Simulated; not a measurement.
**Angle-resolved view of the (110) face of MoSi2 (12-atom slab)**

Wanted: the bands by layer, the work function or ionisation potential, and valence spectra of the (110) face of MoSi2 (12-atom slab).

Program: an electronic-structure code. Level of theory: DFT, PBE, plane-wave PAW, default files, scalar-relativistic. Results are calculated unless marked as measured.

The database entry behind the starting cell is an old determination (1927), so it need not match the best structure at ambient conditions.

### Step 1. The starting structure

It takes space group I4/mmm (No. 139, tetragonal). Conventional cell: a = 3.200 Å, b = 3.200 Å, c = 7.861 Å, α = 90.00°, β = 90.00°, γ = 90.00°. Mo has 10 Si at 2.62 Å nearest. Si has 5 Si at 2.61 to 2.63 Å and 5 Mo at 2.62 Å nearest. Farther neighbours are not listed.

### Step 2. The crystal that the slab is cut from

The crystal itself, as given and without relaxation, is the reference for what the surface changes.

The input, input.yaml:

```yaml
crystal:
  lattice:
    - [-1.6, 1.6, 3.9305]
    - [1.6, -1.6, 3.9305]
    - [1.6, 1.6, -3.9305]
  atoms:
    - { symbol: Mo, position: [0.0, 0.0, 0.0] }
    - { symbol: Si, position: [0.667, 0.667, 0.0] }
    - { symbol: Si, position: [0.333, 0.333, 0.0] }
kpoints:
  mp_grid: { grid: [18, 18, 18] }
scf:
  occupations: { method: fermi_dirac, width: 0.05 }
  n_extra_bands: 12
hamiltonian:
  xc: pbe
  pseudopotentials: { kind: paw }
output:
  forces: true
  stress: true
  dos:
    projected: true
    de: 0.05
    e_range: [-30, 12]
    nscf_kmesh: { grid: [24, 24, 24] }
```

Run with:

```bash
dft run input.yaml --threads 8 --pin off --max-ram 24576MiB --backend cpu --events-out ev --progress --plain --runs-dir out
```

Numbers of over 12 decimals in the logs are rounded to 6 here.

The log of the run:

```text
basis.fft_grid_basis auto: the FFT boxes are laid along the combinations [[1, 0, 1], [0, 1, 1], [0, 0, 1]] of the cell's own vectors, 3.200, 3.200 and 4.535 Å long. The dense box has 24×24×32 points. Along the cell's own vectors, as sized, it would have 32×32×32, 1.78 times as many. Of the 16 symmetry operations that the crystal satisfies within crystal.symmetry.tolerance (time reversal apart; of a slab, those that k [...]
scf.n_extra_bands = 12 over 11 filled bands (N_el = 22.0): the run solves 23 bands
Engine: dft, aarch64-unknown-linux-gnu
Pseudopotentials: kind: paw
Pseudopotential: Mo, paw, valence charge 14, recommended cutoff 420 eV (normal), Mo.paw
Pseudopotential: Si, paw, valence charge 4, recommended cutoff 420 eV (normal), Si.paw
Functional definition: PBE
  parameter kappa = 0.804
  parameter beta = 0.066725
  exchange = pbe_x(kappa = kappa, mu = beta*pi^2/3)
  correlation = pbe_c(beta = beta)
Crystal: 3 atoms, lattice volume = 40.248 Å³
Basis set: ecut = 420 eV, 769 PW (Γ), FFT grids on a1+a3, a2+a3, a3, exchange–correlation on 48×48×64 points (8 copies of the dense FFT grid, shifted against one another)
Bands: 23, of which v1, the nominal top of the filled ones, is band 11 counted from 1 (10 counted from 0)
Symmetry: 16 space group operations
Space group: I4/mmm (ITA 139), of the structure as read, at distance tolerance 3.4e-5 Å
k-points: 480 of 5832
Non-local potential: Mo, projectors of the file, l = 0: 3, l = 1: 2, l = 2: 2, l = 3: 1
Non-local potential: Si, projectors of the file, l = 0: 2, l = 1: 2, l = 2: 2
PAW form: soft (Blöchl's): semilocal exchange-correlation on the pseudo side does not see the compensation charge
PAW one-centre angular grid: Mo, 590 points (default); XC on 64 Gauss nodes
PAW one-centre angular grid: Si, 110 points (default); XC on 64 Gauss nodes
Initial density: superposition of atomic densities (neutral atoms: chi_scale 0, normalization atom), corrected by the library's trained network
Initial wavefunctions: pseudopotential atomic-orbital guess
Functional: x = pbe(κ = 0.804, μ = 0.219515), c = pbe(β = 0.066725)
SCF iter   1: F=—  HF=-6229.119959 eV  |F-HF|=—  |Δ(HF+E_count)|=         —  Δρ=4.76e-3  dr2=8.42e-3  ethr=1.77e-3  ⟨swp⟩=5.1  Hψ=56751  notcnv=0  defer=168
preconditioner: auto → Kerker (q_TF=auto, 2.467 Å⁻¹)  [metal: Δε(μ)=0.066 eV  Ē_g=12.590 eV  σ=0.050 eV  W_gap=0.31  n_scr=10 (ndim 8)  ℏωp=21.9 eV  f_vac=0.000  D(μ)=0.22/eV (n_scr^D=0)]
SCF iter   2: F=—  HF=-6229.118720 eV  |F-HF|=—  |Δ(HF+E_count)|=   1.24e-3  Δρ=2.67e-3  dr2=3.43e-3  ethr=3.83e-5  ⟨swp⟩=1.0  Hψ=14880  notcnv=0  defer=1523
SCF iter   3: F=—  HF=-6229.118038 eV  |F-HF|=—  |Δ(HF+E_count)|=   6.82e-4  Δρ=2.94e-4  dr2=2.90e-5  ethr=1.56e-5  ⟨swp⟩=2.3  Hψ=13597  notcnv=0  defer=1523
SCF iter   4: F=—  HF=-6229.118021 eV  |F-HF|=—  |Δ(HF+E_count)|=   1.63e-5  Δρ=6.97e-5  dr2=2.86e-6  ethr=1.32e-7  ⟨swp⟩=2.5  Hψ=14266  notcnv=0  defer=1523
iter 5 did not close the SCF: its close was put off for the readings that it lacked (scf_convergence_deferred on its scf_iter line)
SCF iter   5: F=-6229.118021 eV  HF=-6229.118021 eV  |F-HF|=5.78e-9  |Δ(HF+E_count)|=   5.84e-7  Δρ=1.39e-5  dr2=5.26e-8  ethr=1.30e-8  ⟨swp⟩=2.1  Hψ=11126  notcnv=0  defer=1523
SCF iter   6: F=-6229.118021 eV  HF=-6229.118021 eV  |F-HF|=1.04e-10  |Δ(HF+E_count)|=   3.83e-9  Δρ=1.78e-6  dr2=7.94e-10  ethr=2.39e-10  ⟨swp⟩=6.6  Hψ=47850  notcnv=0
SCF 1 converged in 6 iterations: F = -6229.118021 eV  dr2 = 7.94e-10
  greatest PAW one-centre occupation: 0.998 electrons in one spin orbital (limit 2), on the Mo atom at site 0 (counted from 0), in its partial waves of l = 0
NSCF: frozen V_eff on 1063 k-points
SCF converged after 6 iterations
Free energy (F): -6229.118021 eV
Harris-Foulkes:  -6229.118021 eV  (|F-HF|=1.04e-10)
Internal energy: -6229.116042 eV  (E = F + TS)
E sigma→0 (E₀):  -6229.117031 eV
Entropy (-TS):   -0.001979 eV (-0.660 meV/atom)
Fermi energy:    15.981801 eV
--- Per-component energies (eV) ---
  E_band       = -46.625529
  E_kinetic    = 531.231445
  E_local      = -1147.703203  (includes V_loc(G=0)·N_el)
  E_nonlocal   = 192.662403
  E_hartree    = 427.480464
  E_xc         = -298.470888
  E_vxc        = -328.821097  (∫ρ·V_xc dr)
  E_paw        = -4226.794185  (= ΣΔE_a)
  E_vpaw       = -148.956265  (= ΣTr[D̂ρ^β])
  E_aug_tail   = 0.000041  (compensation charges beyond the density's cutoff)
  E_ewald      = -1707.522119
  E_smearing   = -0.001979  (= −TS)
  E_closure    = -0.000000  (closes the sum)
  Σ components = -6229.118021   (vs F -6229.118021, Δ=0.00e0)
--- Forces (eV/Å), atoms counted from 1 ---
  atom   1  Mo     0.00000000     0.00000000     0.00000000
  atom   2  Si    -0.00000000    -0.00000000    -0.28389735
  atom   3  Si     0.00000000    -0.00000000     0.28389735
  max |Σ_I F_I| component: 5.55e-17 eV/Å
--- Stress (GPa, compression-positive) ---
        2.643455      -0.000000       0.000000
       -0.000000       2.643455       0.000000
        0.000000       0.000000       1.418988
  P = ⅓ Tr σ = 2.2353 GPa (22.353 kbar)
--- Band table (eV; the first three rows and the last of 480) ---
  k-point 0: bands = [... 7 lower, 12.9673, 13.3267, 13.3267, 16.3955, 19.0615, 19.0962, 19.6215, 19.6215, ... 8 higher]
  k-point 1: bands = [... 7 lower, 12.9948, 13.0754, 13.7287, 16.0363, 18.7461, 19.2883, 19.4445, 19.6643, ... 8 higher]
  k-point 2: bands = [... 7 lower, 12.4698, 13.0804, 14.2762, 15.1698, 18.3066, 19.3478, 19.5698, 19.7632, ... 8 higher]
  k-point 479: bands = [... 7 lower, 13.6996, 15.3969, 15.3969, 15.4587, 15.4587, 16.5299, 20.6026, 21.1417, ... 8 higher]
```

The job ended after 12 s (8 threads of Arm Neoverse N1, shared host; peak memory 0.7 GiB).

The column dr2 measures how far the density is from self-consistency, as an energy; F and HF (Harris–Foulkes) agree once it is small.

Numbers from this step:

* free energy: -6229.1180 eV
* energy at zero smearing: -6229.1170 eV
* smearing term TS: 0.001979 eV
* Fermi energy: 15.98 eV
* symmetry operations: 16
* pressure: 2.235 GPa
* zero of energy: Fermi level
* share of occupied states in no projected shell: 0.0149 of the occupied states in the window
* DOS at the Fermi level: 0.2597 states/eV/cell

This run's widths, added to any smearing of the DOS itself: Gaussian 0.6 eV, Lorentzian 0.05 eV. The intensity by binding energy, zero at the Fermi level; values in % of the maximum within 13 eV:

```tsv
binding energy (eV)	21.2 eV	60 eV	1253.6 eV	1486.7 eV	5950 eV
-1	0.240	0.230	0.240	0.241	0.247
0	6.73	5.67	6.36	6.35	5.85
1	34.1	29.2	32.7	32.7	31.3
2	81.9	84.3	82.2	82.1	81.4
3	56.2	56.9	58.0	58.3	63.8
4	24.4	29.6	28.2	28.6	37.9
5	13.3	21.5	16.8	17.0	23.0
6	13.6	24.0	16.8	16.9	21.2
7	7.22	11.8	10.8	11.1	18.8
8	8.94	16.9	16.2	17.0	33.3
9	9.62	20.0	19.9	21.0	44.8
10	4.17	12.4	11.6	12.4	29.6
11	1.72	9.61	8.98	9.74	26.4
12	-	6.16	6.20	6.84	21.6
13	-	2.35	2.78	3.11	11.3
14	-	0.0936	0.101	0.110	0.325
```

Recipe: projected DOS times atomic cross section and asymmetry factor (unpolarised light, 60° from the beam), occupied states only, Fermi edge at 20 K, a Lorentzian width of 0.05 eV growing by 0 eV per eV of binding energy, and a resolution of 0.6 eV. Curves are cut 10 eV under the photon energy, above any shell that the free atom's threshold puts out of reach, or at the lower edge of the window: 11.2 eV at 21.2 eV, 14.9 eV at 60 eV, 14.9 eV at 1253.6 eV, 14.9 eV at 1486.7 eV and 14.9 eV at 5950 eV. Matrix elements of the solid and inelastic losses aren't modelled, nor non-dipole terms, which matter above 3 keV.

How the area divides among the shells (%):

```tsv
shell	21.2 eV	60 eV	1253.6 eV	1486.7 eV	5950 eV
Mo 5s	0.0	0.5	1.3	1.6	7.3
Mo 4d	96.4	56.4	73.3	71.9	46.3
Si 3s	0.9	14.5	17.8	19.4	41.5
Si 3p	2.6	28.6	7.3	6.8	3.9
```

The DOS rests on a finite mesh, so a small value at the Fermi level is uncertain. At the Fermi level the DOS is 0.26 states/eV a cell, and on the broadened curves Mo 4d holds 67 % of the total there.

### Step 3. Relaxation

System of this step: Si2Mo. The cell holds 12 atoms: 4 Mo and 8 Si. Cell: a = 4.535 Å, b = 4.525 Å, c = 22.788 Å, α = 90.0°, β = 90.0°, γ = 119.9°. It derives from Si2Mo. How the cell was made: stoichiometric; both faces alike. Regions: L1, 3 atoms (2 Si and 1 Mo); L2, 3 atoms (1 Mo and 2 Si); L3, 3 atoms (1 Mo and 2 Si); rest, 3 atoms (1 Mo and 2 Si). Vacuum lies along c.

Levels and vacuum steps follow bond lengths, so the atoms are relaxed first. 6 atoms are held to stand for the bulk.

The input, input.yaml:

```yaml
crystal:
  lattice:
    - [4.5352872291, 0.0, 0.0]
    - [-2.2578503814, 3.9220035256, 0.0]
    - [0.0, 0.0, 22.7882250994]
  atoms:
    - { symbol: Mo, position: [1.0, 1.0, 0.648941505] }
    - { symbol: Si, position: [0.334, 0.667, 0.648941505] }
    - { symbol: Si, position: [0.666, 0.333, 0.648941505] }
    - { symbol: Mo, position: [1.0, 0.5, 0.549647168] }
    - { symbol: Si, position: [0.334, 0.167, 0.549647168] }
    - { symbol: Si, position: [0.666, 0.833, 0.549647168] }
    - { symbol: Mo, position: [1.0, 1.0, 0.450352832] }
    - { symbol: Si, position: [0.334, 0.667, 0.450352832] }
    - { symbol: Si, position: [0.666, 0.333, 0.450352832] }
    - { symbol: Mo, position: [1.0, 0.5, 0.351058495] }
    - { symbol: Si, position: [0.334, 0.167, 0.351058495] }
    - { symbol: Si, position: [0.666, 0.833, 0.351058495] }
kpoints:
  mp_grid: { grid: [8, 8, 1] }
scf:
  occupations: { method: fermi_dirac, width: 0.05 }
  n_extra_bands: 11
hamiltonian:
  xc: pbe
  pseudopotentials: { kind: paw }
output:
  forces: true
  write_potential: true
  volumetric_format: []
relax:
  f_tol: 0.03
  max_steps: 45
  constraints: [{ sites: [3, 4, 5, 6, 7, 8] }]
```

The log of the run:

```text
[...]
Crystal: 12 atoms, lattice volume = 405.344 Å³
Basis set: ecut = 420 eV, 7927 PW (Γ), exchange–correlation on 64×64×320 points (8 copies of the dense FFT grid, shifted against one another)
Bands: 55, of which v1, the nominal top of the filled ones, is band 44 counted from 1 (43 counted from 0)
Symmetry: 8 space group operations
[...]
k-points: 21 of 64
[...]
SCF iter   1: F=—  HF=-24911.668431 eV  |F-HF|=—  |Δ(HF+E_count)|=         —  Δρ=5.66e-3  dr2=1.01e0  ethr=1.77e-3  ⟨swp⟩=11.2  Hψ=6726  notcnv=0  defer=10
[...]
SCF iter   7: F=-24911.568305 eV  HF=-24911.568304 eV  |F-HF|=1.20e-6  |Δ(HF+E_count)|=   2.38e-6  Δρ=1.81e-5  dr2=1.86e-6  ethr=2.56e-8  ⟨swp⟩=14.3  Hψ=11953  notcnv=0
SCF 1 converged in 7 iterations: F = -24911.568305 eV  dr2 = 1.86e-6
  Residual-converged pass: ⟨swp⟩=1.1  Hψ=1242  notcnv=0  max |occ|·‖R‖ = 7.0e-9 eV (tolerance 1.0e-8 eV)  dr2=1.86e-6  dr2_onsite=2.58e-8  max |Δocc| = 2.8e-10
[...]
relax step   1: F+E_penalty+E_count = -24911.56830480 eV  Δ(F+E_penalty+E_count) = +0.000e0 eV  max|allowed force component| = 1.277e0 eV/Å  Δτ_max = 0.0000 Å  (7 SCF iters, dr2 threshold 2.25e-5 eV, accepted)
[...]
iter 1 solved again at ethr=5.65e-4 eV; its pass at ethr=3.10e-3 eV (dr2=4.97e-1 eV) is discarded
[...]
SCF iter   6: F=-24911.608395 eV  HF=-24911.608384 eV  |F-HF|=1.06e-5  |Δ(HF+E_count)|=   4.89e-5  Δρ=5.01e-5  dr2=2.18e-5  ethr=1.14e-7  ⟨swp⟩=13.2  Hψ=12443  notcnv=0
SCF 2 converged in 6 iterations: F = -24911.608395 eV  dr2 = 2.18e-5
[...]
relax step   2: F+E_penalty+E_count = -24911.60839498 eV  Δ(F+E_penalty+E_count) = -4.009e-2 eV  max|allowed force component| = 1.216e0 eV/Å  Δτ_max = 0.1683 Å  (6 SCF iters, dr2 threshold 1.00e-4 eV, accepted)
SCF iter   1: F=—  HF=-24911.714025 eV  |F-HF|=—  |Δ(HF+E_count)|=         —  Δρ=3.29e-3  dr2=5.50e-2  ethr=8.20e-4  ⟨swp⟩=4.8  Hψ=2628  notcnv=0  defer=38
[...]
SCF iter   5: F=-24911.704066 eV  HF=-24911.704075 eV  |F-HF|=9.70e-6  |Δ(HF+E_count)|=   9.31e-6  Δρ=5.04e-5  dr2=2.56e-5  ethr=1.05e-7  ⟨swp⟩=13.0  Hψ=12392  notcnv=0
SCF 3 converged in 5 iterations: F = -24911.704066 eV  dr2 = 2.56e-5
relax step   3: F+E_penalty+E_count = -24911.70406559 eV  Δ(F+E_penalty+E_count) = -9.567e-2 eV  max|allowed force component| = 1.994e-1 eV/Å  Δτ_max = 0.0658 Å  (5 SCF iters, dr2 threshold 9.25e-5 eV, accepted)
[...]
relax step   4: F+E_penalty+E_count = -24911.70922495 eV  Δ(F+E_penalty+E_count) = -5.159e-3 eV  max|allowed force component| = 3.062e-2 eV/Å  Δτ_max = 0.0143 Å  (5 SCF iters, dr2 threshold 2.48e-6 eV, accepted)
SCF iter   1: F=—  HF=-24911.709267 eV  |F-HF|=—  |Δ(HF+E_count)|=         —  Δρ=1.74e-4  dr2=2.03e-4  ethr=3.38e-6  ⟨swp⟩=2.0  Hψ=2092  notcnv=0  defer=33
[...]
SCF iter   5: F=-24911.709484 eV  HF=-24911.709484 eV  |F-HF|=5.12e-8  |Δ(HF+E_count)|=   3.15e-8  Δρ=3.26e-6  dr2=7.38e-8  ethr=1.14e-10  ⟨swp⟩=10.9  Hψ=10275  notcnv=0
SCF 5 converged in 5 iterations: F = -24911.709484 eV  dr2 = 7.38e-8
relax step   5: F+E_penalty+E_count = -24911.70948398 eV  Δ(F+E_penalty+E_count) = -2.590e-4 eV  max|allowed force component| = 2.589e-3 eV/Å  Δτ_max = 0.0037 Å  (5 SCF iters, accepted)
NSCF: frozen V_eff on 21 k-points
the band table was solved once a step of the walk had ended and its energy, with any forces and stress, was formed, with the checks that follow a solve (7244 applications of the Hamiltonian). They found nothing against the state; the energy, forces and stress were not computed again (output.eigenvalues in the input reference)
WARN: The input density's exchange-correlation potential varies sharply where the density is thin. Do not read a vacuum level from v_tot or v_xc, or from such a field of the output density. On a cell that repeats whose density bears no net charge and no dipole along the vacuum's axis use v_es (v_loc + v_h of the components); under efield.dipole_correction with no amplitude use v_es + v_field, which holds any external [...]
SCF converged after 5 iterations
Free energy (F): -24911.709484 eV
[...]
Internal energy: -24911.669831 eV  (E = F + TS)
E sigma→0 (E₀):  -24911.689657 eV
Entropy (-TS):   -0.039653 eV (-3.304 meV/atom)
Fermi energy:    3.765585 eV
[...]
--- Forces (eV/Å), atoms counted from 1 ---
  atom   1  Mo    -0.00000000    -0.00000000    -0.00077279
  atom   2  Si     0.00258850     0.00149017    -0.00070349
  atom   3  Si    -0.00258850    -0.00149017    -0.00070349
  atom   4  Mo    -0.00000000    -0.00000000    -0.35698781
  atom   5  Si    -0.24756653    -0.14252108     0.33073125
  atom   6  Si     0.24756653     0.14252108     0.33073125
  atom   7  Mo    -0.00000000     0.00000000     0.35698781
  atom   8  Si    -0.24756653    -0.14252108    -0.33073125
  atom   9  Si     0.24756653     0.14252108    -0.33073125
  atom  10  Mo    -0.00000000     0.00000000     0.00077279
  atom  11  Si     0.00258850     0.00149017     0.00070349
  atom  12  Si    -0.00258850    -0.00149017     0.00070349
  max |Σ_I F_I| component: 1.37e-16 eV/Å
--- Band table (eV; the first three rows and the last of 21) ---
  k-point 0: bands = [... 40 lower, 2.9298, 4.0152, 4.1644, 4.2057, 4.2678, 4.3060, 4.4838, 4.5290, ... 7 higher]
  k-point 1: bands = [... 40 lower, 2.9874, 3.6359, 3.8514, 4.0250, 4.0492, 4.0988, 4.2096, 4.3600, ... 7 higher]
  k-point 2: bands = [... 40 lower, 2.7215, 2.8892, 3.4947, 3.5703, 3.7155, 3.9467, 4.3832, 4.6713, ... 7 higher]
  k-point 20: bands = [... 40 lower, 3.2187, 3.2424, 3.2912, 3.5405, 3.6020, 4.0366, 4.5844, 4.9968, ... 7 higher]
--- Relaxed structure (5 steps of the walk, 5 accepted, 0 SCFs on fresh bases) ---
  F+E_penalty+E_count = -24911.70948398 eV   max|allowed force component| = 2.589e-3 eV/Å
  atoms:
    - { symbol: Mo, position: [1.0, 1.000000, 0.645010] }
    - { symbol: Si, position: [0.325507, 0.662754, 0.649564] }
    - { symbol: Si, position: [0.674493, 0.337246, 0.649564] }
    - { symbol: Mo, position: [1.0, 0.500000, 0.549647168] }
    - { symbol: Si, position: [0.334, 0.167000, 0.549647168] }
    - { symbol: Si, position: [0.666, 0.833000, 0.549647168] }
    - { symbol: Mo, position: [1.0, 1.000000, 0.450353] }
    - { symbol: Si, position: [0.334, 0.667000, 0.450353] }
    - { symbol: Si, position: [0.666, 0.333000, 0.450353] }
    - { symbol: Mo, position: [1.0, 0.500000, 0.354990] }
    - { symbol: Si, position: [0.325507, 0.162754, 0.350436] }
    - { symbol: Si, position: [0.674493, 0.837246, 0.350436] }
```

Wall time 34 s (8 threads); peak memory 1.5 GiB; 4.2 min of CPU time.

Relaxation path:

```tsv
step	energy less that of the first step (eV)	largest force component (eV/Å)
1	0.0000	1.2772
2	-0.0401	1.2164
3	-0.1358	0.1994
4	-0.1409	0.0306
5	-0.1412	0.0026
```

Forces are held to the 8 operations that the run works with; a distortion that breaks them can't arise in this run.

The atoms that moved most (Å):

```tsv
atom	dx	dy	dz	length
Mo1	0.000	0.000	-0.090	0.090
Mo10	0.000	0.000	0.090	0.090
Si2	-0.029	-0.017	0.014	0.036
Si3	0.029	0.017	0.014	0.036
Si12	0.029	0.017	-0.014	0.036
Si11	-0.029	-0.017	-0.014	0.036
```

Numbers from this step:

| Quantity | Value |
| --- | --- |
| free energy | -24911.7095 eV |
| energy at zero smearing | -24911.6897 eV |
| smearing term TS | 0.03965 eV |
| Fermi energy | 3.766 eV |
| symmetry operations | 8 |
| work function, upper face | 4.203 eV |
| work function, lower face | 4.203 eV |

The relaxation ends 12 meV an atom lower, with a largest force component of 0.0026 eV/Å on the free atoms.

(Continued in part 2 of 2.)

[Logs are printed without paths, hosts, clocks, repeated set-up lines and the standing remarks that a program may print on its own settings, such as how far it seeks lower states.]

[Hosts, paths, dates, database ids (printed as entryN), source tags and the programs' standing remarks are cut or masked in the printed files.]

[Maps of the electrostatic potential energy from the program leave out the sawtooth potential of an applied field or a dipole correction, so their vacuum need not be flat; work functions include it.]
